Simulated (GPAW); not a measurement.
# CrO2: what the settings do to the optical spectrum, part 2 of 2

How far do the settings move the optical read-outs of CrO2?

GPAW 26.7.0; DFT, PBE, plane-wave PAW (GPAW data sets), scalar-relativistic, RPA, optical limit.

So far. Step 2 (Ground state): There are states at the Fermi level within the smearing, so the occupations stay smeared and the carriers get a Drude term.

**7. A changed input**

In this try the input is made faulty on purpose, to show what that does.

File df.py:

```python
from gpaw.response.df import DielectricFunction

df = DielectricFunction('full.gpw', frequencies={'type': 'nonlinear', 'domega0': 0.03, 'omega2': 8},
                        ecut=30,
                        eta=0.005,
                        nbands=52,
                        rate=0.2,
                        txt='df.txt')
for direction in ['x']:
    df.get_dielectric_function(xc='RPA', direction=direction, filename=f'df_{direction}.csv')
```

Started as:

```console
$ OMP_NUM_THREADS=1 python df.py
```

What it wrote:

```text
Using integrator: PointIntegrator
NonLinearFrequencyDescriptor(from 0.000 to 49.084 eV, 463 points)
Nonperiodic BCs:  [False False False]
Using integrator: PointIntegrator
NonLinearFrequencyDescriptor(from 0.000 to 49.084 eV, 463 points)
Nonperiodic BCs:  [False False False]
Using integrator: PointIntegrator

Calculating chi0 body with:
    Ground state adapter containing:
    Number of spins: 2
    Number of kpoints: 768
    Number of irreducible kpoints: 147
    Number of completely occupied states: 16
    Number of partially occupied states: 22

    Linear response parametrization:
    q_c: [0.0, 0.0, 0.0]
    Number of frequency points: 463
    Planewave cutoff: 30.0
    Number of bands: 52
    Number of planewaves: 19
    Broadening (eta): 0.005

Integrating chi0 body.

Symmetries of q_c:
    Direct symmetries (Uq -> q): 8
    Indirect symmetries (TUq -> q): 0
In total 8 allowed symmetries.

147 groups of equivalent kpoints. 80.859375% reduction.

Integral kind: spectral function

Calculating chi0 optical extensions with:
    Ground state adapter containing:
    Number of spins: 2
    Number of kpoints: 768
    Number of irreducible kpoints: 147
    Number of completely occupied states: 16
    Number of partially occupied states: 22

    Linear response parametrization:
    Number of frequency points: 463
    Planewave cutoff: 30.0
    Number of bands: 52
    Number of planewaves: 19
    Broadening (eta): 0.005
Integrating chi0 head and wings.

Symmetries of q_c:
    Direct symmetries (Uq -> q): 8
    Indirect symmetries (TUq -> q): 0
In total 8 allowed symmetries.

147 groups of equivalent kpoints. 80.859375% reduction.

Integral kind: spectral function wings

Calculating drude chi0 with:
    Number of frequency points:463
    Plasma frequency decay rate: 0.2 eV

    Ground state adapter containing:
    Number of spins: 2
    Number of kpoints: 768
    Number of irreducible kpoints: 147
    Number of completely occupied states: 16
    Number of partially occupied states: 22

Symmetries of q_c:
    Direct symmetries (Uq -> q): 8
    Indirect symmetries (TUq -> q): 0
In total 8 allowed symmetries.

147 groups of equivalent kpoints. 80.859375% reduction.

Integral kind: intraband
Plasma frequency:
[[1.6 +0.j 0.02-0.j 0.  +0.j]
 [0.02-0.j 1.6 +0.j 0.  +0.j]
 [0.  +0.j 0.  +0.j 1.83-0.j]]
```

Elapsed: 86 s, on 1 thread of Arm Neoverse V2, shared host; peak memory 0.29 GiB.

The run finished. A setting was moved off its sound value on purpose, so it serves as a test and not as the result.

The fault put into the input: a broadening far under the mesh's level spacing.

The base run's input doesn't have this fault.

The Im ε has structure finer than the step of the table below, so its rows give means over 0.5 eV, whole bins alone (the curve runs from 0.619 to 25.0 eV). Peaks (eV: height): sound run 0.85: 12.7, 2.17: 8.52, 2.74: 9.94, 3.34: 7.98, 5.82: 6.34, 9.48: 9.84, 14.31: 4.78; this run 0.68: 18.2, 0.85: 16.1, 1.01: 15.1, 2.17: 11.6, 2.78: 12.6, 9.48: 11.7, 9.82: 11.3.

The runs together. Table of Im ε by photon energy; means over each step:

| photon energy (eV) | sound run | this run |
| --- | --- | --- |
| 1.0 | 11.1 | 11.3 |
| 1.5 | 4.61 | 4.19 |
| 2.0 | 5.67 | 5.73 |
| 2.5 | 7.59 | 7.69 |
| 3.0 | 7.61 | 7.65 |
| 3.5 | 7.30 | 7.44 |
| 4.0 | 6.34 | 6.46 |
| 4.5 | 5.55 | 5.47 |
| 5.0 | 5.68 | 5.78 |
| 5.5 | 5.78 | 5.78 |
| 6.0 | 5.58 | 5.66 |
| 6.5 | 4.70 | 4.67 |
| 7.0 | 4.47 | 4.60 |
| 7.5 | 3.02 | 2.93 |
| 8.0 | 2.37 | 2.25 |
| 8.5 | 2.57 | 2.39 |
| 9.0 | 4.74 | 4.63 |
| 9.5 | 8.59 | 9.10 |
| 10.0 | 5.36 | 5.47 |
| 10.5 | 2.63 | 2.44 |
| 11.0 | 2.54 | 2.44 |
| 11.5 | 3.33 | 3.36 |
| 12.0 | 3.85 | 3.91 |
| 12.5 | 3.97 | 3.99 |
| 13.0 | 3.71 | 3.71 |
| 13.5 | 3.39 | 3.33 |
| 14.0 | 4.37 | 4.44 |
| 14.5 | 4.48 | 4.53 |
| 15.0 | 4.38 | 4.47 |
| 15.5 | 3.57 | 3.62 |
| 16.0 | 2.56 | 2.57 |
| 16.5 | 1.40 | 1.31 |
| 17.0 | 1.22 | 1.15 |
| 17.5 | 1.52 | 1.52 |
| 18.0 | 1.55 | 1.52 |
| 18.5 | 1.79 | 1.79 |
| 19.0 | 1.98 | 2.00 |
| 19.5 | 2.13 | 2.15 |
| 20.0 | 2.09 | 2.10 |
| 20.5 | 1.90 | 1.89 |
| 21.0 | 1.89 | 1.92 |
| 21.5 | 1.74 | 1.74 |
| 22.0 | 1.55 | 1.55 |
| 22.5 | 1.31 | 1.30 |
| 23.0 | 1.22 | 1.21 |
| 23.5 | 1.18 | 1.17 |
| 24.0 | 1.29 | 1.31 |
| 24.5 | 1.22 | 1.23 |

**8. Carrier damping, 0.01 eV**

The carriers' scattering rate is a typed number in the Drude term.

df.py: that of step 7 with these lines changed.

```diff
@@ -4,5 +4,5 @@
                         ecut=30,
-                        eta=0.005,
+                        eta=0.05,
                         nbands=52,
-                        rate=0.2,
+                        rate=0.01,
                         txt='df.txt')
```

Started as:

```console
$ OMP_NUM_THREADS=1 python df.py
```

What it wrote:

```text
Using integrator: PointIntegrator
NonLinearFrequencyDescriptor(from 0.000 to 49.084 eV, 463 points)
Nonperiodic BCs:  [False False False]
Using integrator: PointIntegrator
NonLinearFrequencyDescriptor(from 0.000 to 49.084 eV, 463 points)
Nonperiodic BCs:  [False False False]
Using integrator: PointIntegrator

Calculating chi0 body with:
    Ground state adapter containing:
    Number of spins: 2
    Number of kpoints: 768
    Number of irreducible kpoints: 147
    Number of completely occupied states: 16
    Number of partially occupied states: 22

[...]
Integral kind: spectral function wings

Calculating drude chi0 with:
    Number of frequency points:463
    Plasma frequency decay rate: 0.01 eV

    Ground state adapter containing:
    Number of spins: 2
    Number of kpoints: 768
    Number of irreducible kpoints: 147
    Number of completely occupied states: 16
    Number of partially occupied states: 22

Symmetries of q_c:
    Direct symmetries (Uq -> q): 8
    Indirect symmetries (TUq -> q): 0
In total 8 allowed symmetries.

147 groups of equivalent kpoints. 80.859375% reduction.

Integral kind: intraband
Plasma frequency:
[[1.6 +0.j 0.02-0.j 0.  +0.j]
 [0.02-0.j 1.6 +0.j 0.  +0.j]
 [0.  +0.j 0.  +0.j 1.83-0.j]]
```

Wall time 84 s (1 thread); peak memory 0.29 GiB.

The Im ε has structure finer than the step of the table below, so its rows give means over 0.5 eV, whole bins alone (the curve runs from 0.619 to 25.0 eV). Peaks (eV: height): base run 0.85: 12.7, 2.17: 8.52, 2.74: 9.94, 3.34: 7.98, 5.82: 6.34, 9.48: 9.84, 14.31: 4.78; carrier damping, 0.01 eV 0.65: 12.0, 0.88: 11.4, 2.17: 8.42, 2.74: 9.89, 3.34: 7.95, 5.82: 6.34, 9.48: 9.84.

The runs together. Table of Im ε by photon energy; means over each step:

| photon energy (eV) | base run | carrier damping, 0.01 eV |
| --- | --- | --- |
| 1.0 | 11.1 | 10.1 |
| 1.5 | 4.61 | 4.32 |
| 2.0 | 5.67 | 5.55 |
| 2.5 | 7.59 | 7.53 |
| 3.0 | 7.61 | 7.57 |
| 3.5 | 7.30 | 7.28 |
| 4.0 | 6.34 | 6.33 |
| 4.5 | 5.55 | 5.54 |
| 5.0 | 5.68 | 5.67 |
| 5.5 | 5.78 | 5.78 |
| 6.0 | 5.58 | 5.58 |
| 6.5 | 4.70 | 4.69 |
| 7.0 | 4.47 | 4.46 |
| 7.5 | 3.02 | 3.02 |
| 8.0 | 2.37 | 2.36 |
| 8.5 | 2.57 | 2.56 |
| 9.0 | 4.74 | 4.73 |
| 9.5 | 8.59 | 8.58 |
| 10.0 | 5.36 | 5.36 |
| 10.5 | 2.63 | 2.63 |
| 11.0 | 2.54 | 2.54 |
| 11.5 | 3.33 | 3.33 |
| 12.0 | 3.85 | 3.85 |
| 12.5 | 3.97 | 3.97 |
| 13.0 | 3.71 | 3.71 |
| 13.5 | 3.39 | 3.39 |
| 14.0 | 4.37 | 4.37 |
| 14.5 | 4.48 | 4.48 |
| 15.0 | 4.38 | 4.38 |
| 15.5 | 3.57 | 3.57 |
| 16.0 | 2.56 | 2.56 |
| 16.5 | 1.40 | 1.40 |
| 17.0 | 1.22 | 1.22 |
| 17.5 | 1.52 | 1.52 |
| 18.0 | 1.55 | 1.55 |
| 18.5 | 1.79 | 1.79 |
| 19.0 | 1.98 | 1.98 |
| 19.5 | 2.13 | 2.13 |
| 20.0 | 2.09 | 2.09 |
| 20.5 | 1.90 | 1.90 |
| 21.0 | 1.89 | 1.89 |
| 21.5 | 1.74 | 1.74 |
| 22.0 | 1.55 | 1.55 |
| 22.5 | 1.31 | 1.31 |
| 23.0 | 1.22 | 1.22 |
| 23.5 | 1.18 | 1.18 |
| 24.0 | 1.29 | 1.29 |
| 24.5 | 1.22 | 1.22 |

**9. Results**

In words: The carriers' damping of 0.2 eV is typed, not computed; it shapes the response at the lowest energies. The magnetic state comes from one start and need not be the lowest. In this version of GPAW the matrix elements of the optical limit are incomplete, which can lower ε − 1 by up to a tenth where first-row anions or d states rule, and shift it by more in d metals. GPAW's carrier term has the form −ωp²/(ω + i·rate)², which damps like twice the rate and fails at low energy, so the curves leave the lowest energies out. In the base run the sum runs over mesh points 0.18 Å⁻¹ apart with no interpolation, so peaks are partly noise of the mesh, and the Drude plasma energy, a sum over the Fermi surface, isn't converged.

[Machine, clock and banner lines and Python warnings are left out of the logs.]

[Logs are printed without paths, hosts, clocks, repeated set-up lines and the standing remarks that a program may print on its own settings, such as how far it seeks lower states.]

[Hosts, paths, dates, database ids (printed as entryN), source tags and the programs' standing remarks are cut or masked in the printed files.]
